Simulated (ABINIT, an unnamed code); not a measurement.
# LiBH4 (F-43m): G0W0 on several meshes in ABINIT, part 2 of 2

How does the mesh move the gap of LiBH4 (F-43m)?

ABINIT 10.8.3.22 (patched build); PBEsol and many-body steps on it, plane waves. Known limits of the many-body steps: not at the basis limit; coarse k mesh.

So far. Step 4 (4×4×4): The gap on the mesh goes from 5.99 eV to 8.45 eV, a correction of +2.46 eV. Step 5 (Empty states on the mesh, 6×6×6 mesh, 67 bands): On this mesh the gap is 5.992 eV.

### Step 6. Screening, 6×6×6 mesh, 61 bands, screening to 141.5 eV

This step: RPA screening on PBEsol, plane waves, norm-conserving pseudopotentials.

run.abi

```
acell 3*1.0 Angstrom
rprim 
  0.000000000000 2.855319000000 2.855319000000
  2.855319000000 0.000000000000 2.855319000000
  2.855319000000 2.855319000000 -0.000000000000
ntypat 3
znucl 3 5 1
natom 6
typat 1 2 3 3 3 3
xred 
  0.000000000000 0.000000000000 0.000000000000
  0.500000000000 0.500000000000 0.500000000000
  0.376786667500 0.376786667500 0.376786667500
  0.869639997500 0.376786667500 0.376786667500
  0.376786667500 0.376786667500 0.869639997500
  0.376786667500 0.869639997500 0.376786667500
pp_dirpath "pseudos"
pseudos "Li.upf, B.upf, H.upf"
ecut 34
ngkpt 6 6 6
nshiftk 1
shiftk 0 0 0
kptopt 1
chksymbreak 0
istwfk *1
occopt 1
irdwfk 1
optdriver 3
nband 61
ecuteps 5.2
inclvkb 2
awtr 1
symchi 1
indata_prefix "in"
outdata_prefix "out"
tmpdata_prefix "tmp"
```

Launch:

```
$ abinit run.abi > log
```

Numbers of over 12 decimals in the logs are rounded to 6 here.

The program printed:

```text
.Version 10.8.3.22 of ABINIT. v10.8.2 released Aug 2026.

 Symmetries : space group F-4 3 m (#216); Bravais cF (face-center cubic)
[... echo of the input left out ...]
== DATASET  1 ==================================================================
-   mpi_nproc: 1, omp_nthreads: -1 (-1 if OMP is not activated)

--- !DatasetInfo
iteration_state: {dtset: 1, }
dimensions: {natom: 6, nkpt: 16, mband: 61, nsppol: 1, nspinor: 1, nspden: 1, mpw: 2993, }
cutoff_energies: {ecut:  34.0, pawecutdg:  -1.0, }
electrons: {nelect:   1.00000000E+01, charge:   0.00000000E+00, occopt:   1.00000000E+00, tsmear:   1.00000000E-02, }

 SCREENING: Calculation of the susceptibility and dielectric matrices

 Based on a program developped by R.W. Godby, V. Olevano, G. Onida, and L. Reining.
 Incorporated in ABINIT by V. Olevano, G.-M. Rignanese, and M. Torrent.
.Using double precision arithmetic ; gwpc =  8

[... cell and pseudopotentials left out ...]
--------------------------------------------------------------------------------

 ==== K-mesh for the wavefunctions ====
 Number of points in the irreducible wedge :    16
[... list of points left out ...]
 Together with 24 symmetry operations and time-reversal symmetry
 yields   216 points in the full Brillouin Zone.

 ==== Q-mesh for the screening function ====
 Number of points in the irreducible wedge :    16
[... list of points left out ...]
 Together with 24 symmetry operations and time-reversal symmetry
 yields   216 points in the full Brillouin Zone.

 setmesh: FFT mesh size selected  =    27x   27x   27
          total number of points  =        19683

 vcoul_init : cutoff-mode = AUXILIARY_FUNCTION
 q-points for optical limit:   1
     1)      0.000010    0.000020    0.000030

- screening: taking advantage of time-reversal symmetry
- Maximum band index for partially occupied states nbvw = 5
- Remaining bands to be divided among processors   nbcw = 56
- Number of bands treated by each node ~56

 Number of electrons calculated from density =   10.0000; Expected =   10.0000
 average of density, n =  0.031828
 r_s =    1.9575
 omega_plasma =   17.2092 [eV]

 calculating chi0 at frequencies [eV] :
  1    0.000000E+00    0.000000E+00
  2    0.000000E+00    1.720919E+01

--------------------------------------------------------------------------------
  q-point number  1        q = ( 0.000000, 0.000000, 0.000000) [r.l.u.]
--------------------------------------------------------------------------------
[... chi0 elements left out ...]
 For q-point:  0.000010 0.000020 0.000030
  dielectric constant =   2.8339
  dielectric constant without local fields =   3.2023

  Average fulfillment of the sum rule on Im[epsilon] for q-point    1 :     74.52  [%]
[... wings left out ...]
  q-point number  2        q = ( 0.166667, 0.000000, 0.000000) [r.l.u.]
--------------------------------------------------------------------------------
[... chi0 elements left out ...]
  Average fulfillment of the sum rule on Im[epsilon] for q-point    2 :     88.30  [%]

 [... 14 further q-points ...]
```

This step gave:

```yaml
eps_infinity_with_local_fields_on_this_mesh_along_the_program_s_q_direction: 2.834
the_same_without_local_fields: 3.202
plasma_frequency: 17.21 eV
plane_waves_in_the_screening_matrix: 169
```

### Step 7. 6×6×6

This step: G0W0 on PBEsol, plane waves, norm-conserving pseudopotentials.

Edit run.abi of step 6 so:

```diff
@@ -27,8 +27,17 @@
 irdwfk 1
-optdriver 3
+optdriver 4
 nband 61
+gwcalctyp 0
+ecutsigx 34
+symsigma 1
+nkptgw 2
+kptgw 
+  0.0000000000 0.0000000000 0.0000000000
+  0.5000000000 0.0000000000 0.0000000000
+bdgw 
+  3 9
+  4 8
 ecuteps 5.2
-inclvkb 2
-awtr 1
-symchi 1
+irdscr 1
+ppmodel 1
 indata_prefix "in"
```

Launch:

```
$ abinit run.abi > log
```

The program printed:

```text
.Version 10.8.3.22 of ABINIT. v10.8.2 released Aug 2026.

 Symmetries : space group F-4 3 m (#216); Bravais cF (face-center cubic)
[... echo of the input left out ...]
== DATASET  1 ==================================================================
-   mpi_nproc: 1, omp_nthreads: -1 (-1 if OMP is not activated)

--- !DatasetInfo
iteration_state: {dtset: 1, }
dimensions: {natom: 6, nkpt: 16, mband: 61, nsppol: 1, nspinor: 1, nspden: 1, mpw: 2993, }
cutoff_energies: {ecut:  34.0, pawecutdg:  -1.0, }
electrons: {nelect:   1.00000000E+01, charge:   0.00000000E+00, occopt:   1.00000000E+00, tsmear:   1.00000000E-02, }

 SIGMA: Calculation of the GW corrections

 Based on a program developped by R.W. Godby, V. Olevano, G. Onida, and L. Reining.
 Incorporated in ABINIT by V. Olevano, G.-M. Rignanese, and M. Torrent.
.Using double precision arithmetic ; gwpc =  8

[... cell and pseudopotentials left out ...]
--------------------------------------------------------------------------------

 ==== K-mesh for the wavefunctions ====
 Number of points in the irreducible wedge :    16
[... list of points left out ...]
 Together with 24 symmetry operations and time-reversal symmetry
 yields   216 points in the full Brillouin Zone.

 ==== Q-mesh for screening function ====
 Number of points in the irreducible wedge :    16
[... list of points left out ...]
 Together with 24 symmetry operations and time-reversal symmetry
 yields   216 points in the full Brillouin Zone.

 vcoul_init : cutoff-mode = AUXILIARY_FUNCTION
 q-points for optical limit:   1
     1)      0.000010    0.000020    0.000030
 setmesh: FFT mesh size selected  =    45x   45x   45
          total number of points  =        91125

 Number of electrons calculated from density =   10.0000; Expected =   10.0000
[...]
number of omega for Sigma on real axis              0
 max omega for Sigma on real axis  [eV]           0.00
 zcut for avoiding poles [eV]                     0.10

 EPSILON^-1 parameters (SCR file):
 dimension of the eps^-1 matrix on file            169
 dimension of the eps^-1 matrix used               169
 number of plane-waves for wavefunctions          2975
 number of bands                                    61
 number of q-points in IBZ                          16
 number of frequencies                               2
 number of real frequencies                          1
 number of imag frequencies                          1

 matrix elements of self-energy operator (all in [eV])

 Perturbative Calculation

--- !SelfEnergy_ee
iteration_state: {dtset: 1, }
kpoint     : [   0.000,    0.000,    0.000, ]
spin       : 1
KS_gap     :    7.219
QP_gap     :    9.853
Delta_QP_KS:    2.634
data: !SigmaeeData |
     Band     E0 <VxcDFT>   SigX SigC(E0)      Z dSigC/dE  Sig(E)    E-E0       E
        3  -1.929 -12.773 -16.825   2.193   0.797  -0.255 -14.255  -1.482  -3.411
        4  -1.929 -12.773 -16.825   2.193   0.797  -0.255 -14.255  -1.482  -3.411
        5  -1.929 -12.773 -16.825   2.193   0.797  -0.255 -14.255  -1.482  -3.411
[...]
--- !SelfEnergy_ee
iteration_state: {dtset: 1, }
kpoint     : [   0.500,    0.000,    0.000, ]
spin       : 1
KS_gap     :    6.297
QP_gap     :    8.806
Delta_QP_KS:    2.508
data: !SigmaeeData |
     Band     E0 <VxcDFT>   SigX SigC(E0)      Z dSigC/dE  Sig(E)    E-E0       E
[...]
7   6.420  -7.797  -3.025  -3.384   0.841  -0.189  -6.630   1.167   7.587
        8   6.420  -7.797  -3.025  -3.384   0.841  -0.189  -6.630   1.167   7.587

== END DATASET(S) ==============================================================
================================================================================

 -outvars: echo values of variables after computation  --------
           etotal      0.0000000000E+00
            nband          61
             nkpt          16
          spgroup         216
 [... the other variables as echoed above ...]

 Calculation completed.
```

This step gave:

| Item | Value |
| --- | --- |
| G0W0 gap on the points computed | 8.471 eV |
| starting gap on the mesh | 5.992 eV |
| k of the valence top | 0, 0, 0 |
| k of the conduction bottom | 0.5, 0, 0 |
| Z at the valence top | 0.797 |
| Z at the conduction bottom | 0.838 |
| least direct G0W0 gap on the computed points | 8.806 eV |

Against G0W0 in ABINIT (4×4×4 mesh, 61 bands, screening to 141.5 eV, Godby-Needs plasmon pole), the gap moves by +0.017 eV.

### Step 8. The runs together

| run | mesh | bands | screening cutoff (eV) | DFT gap (eV) | gap on the mesh (eV) | direct (eV) | ε∞ used |
| --- | --- | --- | --- | --- | --- | --- | --- |
| 4×4×4 | 4×4×4 | 61 | 141.5 | 5.992 | 8.454 | 8.789 | 2.90 |
| 6×6×6 | 6×6×6 | 61 | 141.5 | 5.992 | 8.471 | 8.806 | 2.83 |

### Step 9. Summary of results

* 4×4×4: 8.454 eV
* 6×6×6: 8.471 eV
* known limits: not at the basis limit; coarse k mesh

**Reading.** 6×6×6: +0.017 eV against 4×4×4. Bands and cutoff are finite, so the gap is not at the basis limit. The miss can reach some tenths of an eV and take either sign; the mesh is an error of its own. In the G0W0 runs levels were corrected at 2 k points alone, so a gap called «on the mesh» is the least over those, and an edge elsewhere would be missed. The 4×4×4 mesh is coarse for this cell, which bears on the long-range parts of exchange and screening.

[Paths, hosts, dates, memory and timing lines, banners, echoed tables and standing remarks are left out of the program output.]

[Logs are printed without paths, hosts, clocks, repeated set-up lines and the standing remarks that a program may print on its own settings, such as how far it seeks lower states.]

[Runs of the session that timed out or met a known fault of the program may be left out.]

[Hosts, paths, dates, database ids (printed as entryN), source tags and the programs' standing remarks are cut or masked in the printed files.]

[G0W0 gaps are taken among the corrected bands and points alone; a level outside them can change the order at an edge.]

[Where the unnamed code stands beside ABINIT at settings called matched, ABINIT's density can come from a denser mesh and the files from another edition; pairs whose starting gaps differed by over 0.03 eV were left out, so agreement reads better than it is.]
